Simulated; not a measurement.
# The substitutional impurity Cs_Li in LiF (Fm-3m) at charge 0

Wanted: the geometry of Cs_Li at charge 0 in LiF (Fm-3m), and the states that it brings. We take a cell of 54 host atoms with 1 Li taken out and 1 Cs put in.

Method: plane-wave PAW DFT, PBEsol; relaxation and single points of a defect supercell.

### Step 1. The starting structure

The cell holds 54 atoms: 26 Li, 27 F and 1 Cs. Cell: a = 8.499 Å, b = 8.499 Å, c = 8.499 Å, α = 60.0°, β = 60.0°, γ = 60.0°. It derives from LiF (space group Fm-3m). Nearest the centre at fractional (0.667, 0.667, 0.333): Cs51 at 0.00 Å, F28 at 2.00 Å, F34 at 2.00 Å, F32 at 2.00 Å, F44 at 2.00 Å, F46 at 2.00 Å, F50 at 2.00 Å, Li13 at 2.83 Å.

The host's dielectric constants go in as inputs: 2.09 for the electrons alone, 9.46 with the ions, from a response run on this crystal (DFPT, PBEsol) at that run's own cell.

The cell's shortest repeat is 8.5 Å.

### Step 2. Relaxation, PBEsol

Each atom starts 0.05 Å or so off its site in a random direction: a symmetric start keeps its symmetry, and would miss off-centre moves and Jahn–Teller distortions. Forces are taken at one point at (¼, ¼, ¼).

Contents of q0.relax/input.yaml:

```yaml
crystal:
  lattice:
    - [0.0, 6.00988155, 6.00988155]
    - [6.00988155, 0.0, 6.00988155]
    - [6.00988155, 6.00988155, 0.0]
  atoms:
    - { symbol: Li, position: [0.0, 0.0, 0.0] }
    - { symbol: F, position: [0.16666667, 0.16666667, 0.16666667] }
    - { symbol: Li, position: [0.0, 0.0, 0.33333333] }
    - { symbol: F, position: [0.16666667, 0.16666667, 0.5] }
    - { symbol: Li, position: [0.0, 0.0, 0.66666667] }
    - { symbol: F, position: [0.16666667, 0.16666667, 0.83333333] }
    - { symbol: Li, position: [0.0, 0.33333333, 0.0] }
    - { symbol: F, position: [0.16666667, 0.5, 0.16666667] }
    - { symbol: Li, position: [0.0, 0.33333333, 0.33333333] }
    - { symbol: F, position: [0.16666667, 0.5, 0.5] }
    - { symbol: Li, position: [0.0, 0.33333333, 0.66666667] }
    - { symbol: F, position: [0.16666667, 0.5, 0.83333333] }
    - { symbol: Li, position: [0.0, 0.66666667, 0.0] }
    - { symbol: F, position: [0.16666667, 0.83333333, 0.16666667] }
    - { symbol: Li, position: [0.0, 0.66666667, 0.33333333] }
    - { symbol: F, position: [0.16666667, 0.83333333, 0.5] }
    - { symbol: Li, position: [0.0, 0.66666667, 0.66666667] }
    - { symbol: F, position: [0.16666667, 0.83333333, 0.83333333] }
    - { symbol: Li, position: [0.33333333, 0.0, 0.0] }
    - { symbol: F, position: [0.5, 0.16666667, 0.16666667] }
    - { symbol: Li, position: [0.33333333, 0.0, 0.33333333] }
    - { symbol: F, position: [0.5, 0.16666667, 0.5] }
    - { symbol: Li, position: [0.33333333, 0.0, 0.66666667] }
    - { symbol: F, position: [0.5, 0.16666667, 0.83333333] }
    - { symbol: Li, position: [0.33333333, 0.33333333, 0.0] }
    - { symbol: F, position: [0.5, 0.5, 0.16666667] }
    - { symbol: Li, position: [0.33333333, 0.33333333, 0.33333333] }
    - { symbol: F, position: [0.5, 0.5, 0.5] }
    - { symbol: Li, position: [0.33333333, 0.33333333, 0.66666667] }
    - { symbol: F, position: [0.5, 0.5, 0.83333333] }
    - { symbol: Li, position: [0.33333333, 0.66666667, 0.0] }
    - { symbol: F, position: [0.5, 0.83333333, 0.16666667] }
    - { symbol: Li, position: [0.33333333, 0.66666667, 0.33333333] }
    - { symbol: F, position: [0.5, 0.83333333, 0.5] }
    - { symbol: Li, position: [0.33333333, 0.66666667, 0.66666667] }
    - { symbol: F, position: [0.5, 0.83333333, 0.83333333] }
    - { symbol: Li, position: [0.66666667, 0.0, 0.0] }
    - { symbol: F, position: [0.83333333, 0.16666667, 0.16666667] }
    - { symbol: Li, position: [0.66666667, 0.0, 0.33333333] }
    - { symbol: F, position: [0.83333333, 0.16666667, 0.5] }
    - { symbol: Li, position: [0.66666667, 0.0, 0.66666667] }
    - { symbol: F, position: [0.83333333, 0.16666667, 0.83333333] }
    - { symbol: Li, position: [0.66666667, 0.33333333, 0.0] }
    - { symbol: F, position: [0.83333333, 0.5, 0.16666667] }
    - { symbol: Li, position: [0.66666667, 0.33333333, 0.33333333] }
    - { symbol: F, position: [0.83333333, 0.5, 0.5] }
    - { symbol: Li, position: [0.66666667, 0.33333333, 0.66666667] }
    - { symbol: F, position: [0.83333333, 0.5, 0.83333333] }
    - { symbol: Li, position: [0.66666667, 0.66666667, 0.0] }
    - { symbol: F, position: [0.83333333, 0.83333333, 0.16666667] }
    - { symbol: Cs, position: [0.66666667, 0.66666667, 0.33333333] }
    - { symbol: F, position: [0.83333333, 0.83333333, 0.5] }
    - { symbol: Li, position: [0.66666667, 0.66666667, 0.66666667] }
    - { symbol: F, position: [0.83333333, 0.83333333, 0.83333333] }
  host:
    repeats: [3, 3, 3]
    atoms:
      - { symbol: Li, position: [0.0, 0.0, 0.0] }
      - { symbol: F, position: [0.5, 0.5, 0.5] }
basis:
  ecutwfc: 420
  xc_grid: 2
hamiltonian:
  xc: pbesol
  pseudopotentials: { kind: paw, paw: { folder: soft_1 }, xc_functional: pbe }
kpoints:
  mp_grid: { grid: [1, 1, 1], shift: [0.25, 0.25, 0.25] }
scf:
  occupations: { method: fixed }
  max_iter: 80
output:
  forces: true
  charged_corrections:
    epsilon: 2.09
    static_epsilon: 9.46
    defect_position: [0.666667, 0.666667, 0.333333]
relax:
  f_tol: 0.02
  max_steps: 80
  random_displacement: { amplitude: 0.05, seed: 9968 }
checkpoint:
  write: "../q0.relax.run"
  compress: false
  write_wavefunctions: true
  write_every: 100000
```

On the command line:

```bash
> dft run input.yaml --threads 4 --pin off --max-ram 7536MiB --backend cpu --events-out ev --progress --plain --runs-dir out
```

Numbers of over 12 decimals in the logs are rounded to 6 here.

The log of the run:

```text
[... repeated set-up lines and file paths are left out, and long positions are rounded to six places ...]
Engine: dft, aarch64-unknown-linux-gnu
Pseudopotentials: kind: paw
Pseudopotential: Li, paw, valence charge 3, recommended cutoff 420 eV (normal), soft_1/Li.paw
Pseudopotential: F, paw, valence charge 7, recommended cutoff 420 eV (normal), soft_1/F.paw
Pseudopotential: Cs, paw, valence charge 9, recommended cutoff 420 eV (normal), soft_1/Cs.paw
Functional definition: PBEsol
  exchange = pbesol_x
  correlation = pbesol_c
Crystal: 54 atoms, lattice volume = 434.138 Å³
Basis set: ecut = 420 eV, 8441 PW (Γ), exchange–correlation on 120×120×120 points (8 copies of the dense FFT grid, shifted against one another)
Bands: 192, of which v1, the nominal top of the filled ones, is band 138 counted from 1 (137 counted from 0)
Symmetry: 1 space group operations
k-points: 1
Non-local potential: Li, projectors of the file, l = 0: 3, l = 1: 2, l = 2: 1
Non-local potential: F, projectors of the file, l = 0: 2, l = 1: 2, l = 2: 1
Non-local potential: Cs, projectors of the file, l = 0: 3, l = 1: 2, l = 2: 2, l = 3: 2
PAW form: soft (Blöchl's): semilocal exchange-correlation on the pseudo side does not see the compensation charge
PAW frozen core: F, regenerated for the run's functional, and the local potential with it (the file was generated under x = pbe(κ = 0.804, μ = 0.219515), c = pbe(β = 0.066725))
PAW frozen core: Cs, regenerated for the run's functional, and the local potential with it (the file was generated under x = pbe(κ = 0.804, μ = 0.219515), c = pbe(β = 0.066725))
PAW one-centre angular grid: Li, 110 points (default); XC on 64 Gauss nodes
PAW one-centre angular grid: F, 110 points (default); XC on 64 Gauss nodes
PAW one-centre angular grid: Cs, 194 points (default); XC on 64 Gauss nodes
Initial density: superposition of atomic densities (chi_scale 0.1, normalization cell, long waves kept (reshape's long-wave potential 0.10 eV rms))
Initial wavefunctions: pseudopotential atomic-orbital guess
Functional: x = pbesol(κ = 0.804, μ = 0.123457), c = pbesol(β = 0.046)
SCF iter   1: F=—  HF=-32545.715242 eV  |F-HF|=—  |Δ(HF+E_count)|=         —  Δρ=7.36e-2  dr2=2.27e1  ethr=3.10e-3  ⟨swp⟩=5.0  Hψ=580  notcnv=0  defer=50
preconditioner: auto → Resta (q_TF=auto, 2.530 Å⁻¹)  ε∞=2.9  [insulator: Δε(μ)=7.378 eV  Ē_g=19.471 eV  n_scr=112 (ndim 8)  ℏωp=26.7 eV  f_vac=0.000  ε∞_Penn≈2.9]
SCF iter   2: F=—  HF=-32542.384008 eV  |F-HF|=—  |Δ(HF+E_count)|=    3.33e0  Δρ=3.63e-2  dr2=4.87e0  ethr=3.10e-3  ⟨swp⟩=3.0  Hψ=296  notcnv=0  defer=51
SCF iter   3: F=—  HF=-32542.250592 eV  |F-HF|=—  |Δ(HF+E_count)|=   1.33e-1  Δρ=1.44e-2  dr2=7.37e-1  ethr=1.77e-3  ⟨swp⟩=2.0  Hψ=294  notcnv=0  defer=52
SCF iter   4: F=—  HF=-32542.172564 eV  |F-HF|=—  |Δ(HF+E_count)|=   7.80e-2  Δρ=3.33e-3  dr2=4.51e-2  ethr=2.67e-4  ⟨swp⟩=2.0  Hψ=243  notcnv=0  defer=52
SCF iter   5: F=—  HF=-32542.179967 eV  |F-HF|=—  |Δ(HF+E_count)|=   7.40e-3  Δρ=1.03e-3  dr2=3.21e-3  ethr=1.63e-5  ⟨swp⟩=2.0  Hψ=287  notcnv=0  defer=52
SCF iter   6: F=—  HF=-32542.180341 eV  |F-HF|=—  |Δ(HF+E_count)|=   3.74e-4  Δρ=6.33e-4  dr2=9.42e-4  ethr=1.16e-6  ⟨swp⟩=2.0  Hψ=261  notcnv=0  defer=52
SCF iter   7: F=—  HF=-32542.180237 eV  |F-HF|=—  |Δ(HF+E_count)|=   1.05e-4  Δρ=2.47e-4  dr2=1.53e-4  ethr=3.41e-7  ⟨swp⟩=2.0  Hψ=258  notcnv=0  defer=52
SCF iter   8: F=-32542.180214 eV  HF=-32542.180219 eV  |F-HF|=4.95e-6  |Δ(HF+E_count)|=   1.74e-5  Δρ=5.85e-5  dr2=9.34e-6  ethr=3.62e-9  ⟨swp⟩=2.0  Hψ=593  notcnv=0
SCF 1 converged in 8 iterations: F = -32542.180214 eV  dr2 = 9.34e-6
  greatest PAW one-centre occupation: 1.000 electrons in one spin orbital (limit 2), on the Li atom at site 28 (counted from 0), in its partial waves of l = 0
relax step   1: F+E_penalty+E_count = -32542.18021422 eV  Δ(F+E_penalty+E_count) = +0.000e0 eV  max|allowed force component| = 1.115e1 eV/Å  Δτ_max = 0.0000 Å  (8 SCF iters, dr2 threshold 1.00e-5 eV, accepted)
[... the SCF cycles and remarks between the steps are left out from here to the last step ...]
relax step   2: F+E_penalty+E_count = -32550.25443271 eV  Δ(F+E_penalty+E_count) = -8.074e0 eV  max|allowed force component| = 4.406e0 eV/Å  Δτ_max = 0.1949 Å  (6 SCF iters, dr2 threshold 1.00e-4 eV, accepted)
relax step   3: F+E_penalty+E_count = -32552.97148480 eV  Δ(F+E_penalty+E_count) = -2.717e0 eV  max|allowed force component| = 3.927e-1 eV/Å  Δτ_max = 0.1871 Å  (6 SCF iters, dr2 threshold 1.00e-4 eV, accepted)
relax step   4: F+E_penalty+E_count = -32553.15655193 eV  Δ(F+E_penalty+E_count) = -1.851e-1 eV  max|allowed force component| = 1.581e-1 eV/Å  Δτ_max = 0.0933 Å  (6 SCF iters, dr2 threshold 9.64e-6 eV, accepted)
relax step   5: F+E_penalty+E_count = -32553.06345933 eV  Δ(F+E_penalty+E_count) = +9.309e-2 eV  max|allowed force component| = 2.122e-1 eV/Å  Δτ_max = 0.1339 Å  (7 SCF iters, dr2 threshold 1.56e-6 eV, rejected (line search))
SCF iter   1: F=—  HF=-32553.149912 eV  |F-HF|=—  |Δ(HF+E_count)|=         —  Δρ=1.02e-2  dr2=1.23e-1  ethr=4.41e-4  ⟨swp⟩=5.0  Hψ=403  notcnv=0  defer=52
SCF iter   2: F=—  HF=-32553.176052 eV  |F-HF|=—  |Δ(HF+E_count)|=   2.61e-2  Δρ=5.24e-3  dr2=3.81e-2  ethr=4.46e-5  ⟨swp⟩=2.0  Hψ=202  notcnv=0  defer=52
SCF iter   3: F=—  HF=-32553.188808 eV  |F-HF|=—  |Δ(HF+E_count)|=   1.28e-2  Δρ=1.04e-3  dr2=2.97e-3  ethr=1.38e-5  ⟨swp⟩=3.0  Hψ=235  notcnv=0  defer=52
SCF iter   4: F=—  HF=-32553.188149 eV  |F-HF|=—  |Δ(HF+E_count)|=   6.58e-4  Δρ=3.29e-4  dr2=2.19e-4  ethr=1.08e-6  ⟨swp⟩=2.0  Hψ=259  notcnv=0  defer=52
SCF iter   5: F=—  HF=-32553.188204 eV  |F-HF|=—  |Δ(HF+E_count)|=   5.50e-5  Δρ=6.37e-5  dr2=1.23e-5  ethr=7.95e-8  ⟨swp⟩=2.0  Hψ=237  notcnv=0  defer=45
SCF iter   6: F=—  HF=-32553.188652 eV  |F-HF|=—  |Δ(HF+E_count)|=   4.47e-4  Δρ=3.41e-5  dr2=2.88e-6  ethr=4.45e-9  ⟨swp⟩=2.0  Hψ=285  notcnv=0  defer=45
SCF iter   7: F=—  HF=-32553.188651 eV  |F-HF|=—  |Δ(HF+E_count)|=   4.58e-7  Δρ=8.50e-6  dr2=1.91e-7  ethr=1.04e-9  ⟨swp⟩=2.0  Hψ=257  notcnv=0  defer=45
SCF iter   8: F=-32553.188651 eV  HF=-32553.188651 eV  |F-HF|=2.85e-9  |Δ(HF+E_count)|=   7.33e-9  Δρ=1.53e-6  dr2=8.97e-9  ethr=3.62e-11  ⟨swp⟩=3.0  Hψ=440  notcnv=0
SCF 6 converged in 8 iterations: F = -32553.188651 eV  dr2 = 8.97e-9
relax step   6: F+E_penalty+E_count = -32553.18865129 eV  Δ(F+E_penalty+E_count) = -3.210e-2 eV  max|allowed force component| = 1.726e-2 eV/Å  Δτ_max = 0.0318 Å  (8 SCF iters, accepted)
NSCF: frozen V_eff on 1 k-points
the band table was solved once a step of the walk had ended and its energy, with any forces and stress, was formed, with the checks that follow a solve (901 applications of the Hamiltonian). They found nothing against the state; [...]
SCF converged after 8 iterations
Free energy (F): -32553.188651 eV
Harris-Foulkes:  -32553.188651 eV  (|F-HF|=2.85e-9)
Internal energy: -32553.188651 eV  (E = F + TS)
E sigma→0 (E₀):  -32553.188651 eV
Fermi energy:    3.042042 eV
--- Per-component energies (eV) ---
  E_band       = -2877.966766
  E_kinetic    = 5983.658368
  E_local      = -17341.950732  (includes V_loc(G=0)·N_el)
  E_nonlocal   = 1889.370446
  E_hartree    = 6067.364238
  E_xc         = -2497.438079
  E_vxc        = -3134.296148  (∫ρ·V_xc dr)
  E_paw        = -10923.051526  (= ΣΔE_a)
  E_vpaw       = -2409.500016  (= ΣTr[D̂ρ^β])
  E_aug_tail   = 0.026026  (compensation charges beyond the density's cutoff)
  E_ewald      = -15732.457509
  E_core_change = 1.290116  (= ΣΔE_core)
  E_smearing   = -0.000000  (= −TS)
  E_closure    = 0.000000  (closes the sum)
  Σ components = -32553.188651   (vs F -32553.188651, Δ=0.00e0)
--- Forces (eV/Å), atoms counted from 1 ---
  atom   1  Li    -0.00168391     0.00036610    -0.00287883
  atom   2  F     -0.00474007    -0.00558705    -0.00103143
  [... 25 atoms left out ...]
  atom  28  F     -0.00013472    -0.00097262     0.01725922
  [... 3 atoms left out ...]
  atom  32  F      0.00028228     0.01240341    -0.00041289
  [... 1 atom left out ...]
  atom  34  F     -0.01587116    -0.00147560    -0.00043733
  atom  35  Li     0.00363373     0.00050463    -0.00326135
  [... 8 atoms left out ...]
  atom  44  F      0.01436926    -0.00119566     0.00078604
  [... 1 atom left out ...]
  atom  46  F      0.00164426    -0.01341796     0.00131864
  atom  47  Li     0.00057714     0.00371259    -0.00391805
  [... 2 atoms left out ...]
  atom  50  F      0.00182954    -0.00056948    -0.01677237
  atom  51  Cs    -0.00143940     0.00112032     0.00022325
  [... 1 atom left out ...]
  atom  53  Li     0.00081222     0.00316549     0.00010558
  [... 1 atom left out ...]
  max |Σ_I F_I| component: 1.06e-5 eV/Å
--- Band table (eV) ---
  k-point 0: bands = ["-38.4654", "-38.4440", "-38.4410", "-38.4403", [... 184 left out ...] "18.6388", "19.1485", "19.1493", "19.2577"]
--- Relaxed structure (6 steps of the walk, 5 accepted, 0 SCFs on fresh bases) ---
  F+E_penalty+E_count = -32553.18865129 eV   max|allowed force component| = 1.726e-2 eV/Å
  atoms:
    - { symbol: Li, position: [0.009180, 0.009474, -0.009427] }
    - { symbol: F, position: [0.166454, 0.165900, 0.166942] }
    [... 25 atoms left out ...]
    - { symbol: F, position: [0.466217, 0.464044, 0.534876] }
    [... 3 atoms left out ...]
    - { symbol: F, position: [0.465331, 0.867196, 0.131562] }
    [... 1 atom left out ...]
    - { symbol: F, position: [0.464659, 0.867069, 0.535812] }
    - { symbol: Li, position: [0.321138, 0.665972, 0.678972] }
    [... 8 atoms left out ...]
    - { symbol: F, position: [0.867520, 0.464406, 0.133567] }
    [... 1 atom left out ...]
    - { symbol: F, position: [0.867747, 0.463380, 0.533976] }
    - { symbol: Li, position: [0.666635, 0.320686, 0.678339] }
    [... 2 atoms left out ...]
    - { symbol: F, position: [0.869214, 0.865950, 0.131133] }
    - { symbol: Cs, position: [0.665368, 0.667606, 0.333530] }
    [... 1 atom left out ...]
    - { symbol: Li, position: [0.665819, 0.666241, 0.678920] }
    [... 1 atom left out ...]
```

It took 21 s on 4 threads of Arm Neoverse V2, shared host; peak memory 0.82 GiB; 77 s of CPU time.

The steps of the relaxation:

```
step  energy less that of the first step (eV)  largest force component (eV/Å)
   1                                   0.0000                         11.1461
   2                                  -8.0742                          4.4055
   3                                 -10.7913                          0.3927
   4                                 -10.9763                          0.1581
   5                                 -10.8832                          0.2122
   6                                 -11.0084                          0.0173
```

Relaxation step 5 was tried and not accepted.

The atoms that moved most (Å, from the sites as typed, ahead of the random displacement, the mean shift of all atoms taken out):

```
atom      dx      dy      dz  length
 F34   0.421   0.003  -0.004   0.421
 F32  -0.004  -0.419   0.001   0.419
 F50  -0.014   0.003   0.417   0.418
 F28  -0.003   0.007  -0.413   0.413
 F46  -0.012   0.412  -0.007   0.412
 F44  -0.409   0.007  -0.003   0.409
Li23   0.121  -0.001   0.001   0.121
Li19   0.000  -0.119  -0.001   0.119
```

The largest force component ends at 0.0173 eV/Å, within the tolerance of 0.02 eV/Å. The energy fell by 11.01 eV, counted from the randomly displaced start.

Neighbours of Cs51 at the end:

```
atom  distance (Å)
 F34         2.414
 F32         2.416
 F50         2.417
 F28         2.420
 F46         2.421
 F44         2.423
Li21         2.926
Li39         2.926
Li37         2.929
Li35         2.931
Li53         2.932
Li33         2.933
Li15         2.935
Li49         2.936
Li13         2.938
Li47         2.940
```

(Continued in part 2 of 2.)

[Logs are printed without paths, hosts, clocks, repeated set-up lines and the standing remarks that a program may print on its own settings, such as how far it seeks lower states.]

[Hosts, paths, dates, database ids (printed as entryN), source tags and the programs' standing remarks are cut or masked in the printed files.]

[A defect's name tells the site on which it was built; relaxed atoms can leave that site.]

[For some hosts the program warned that the k-mesh of the response run may be too coarse for force constants and the static dielectric constant; such warnings are not shown here.]
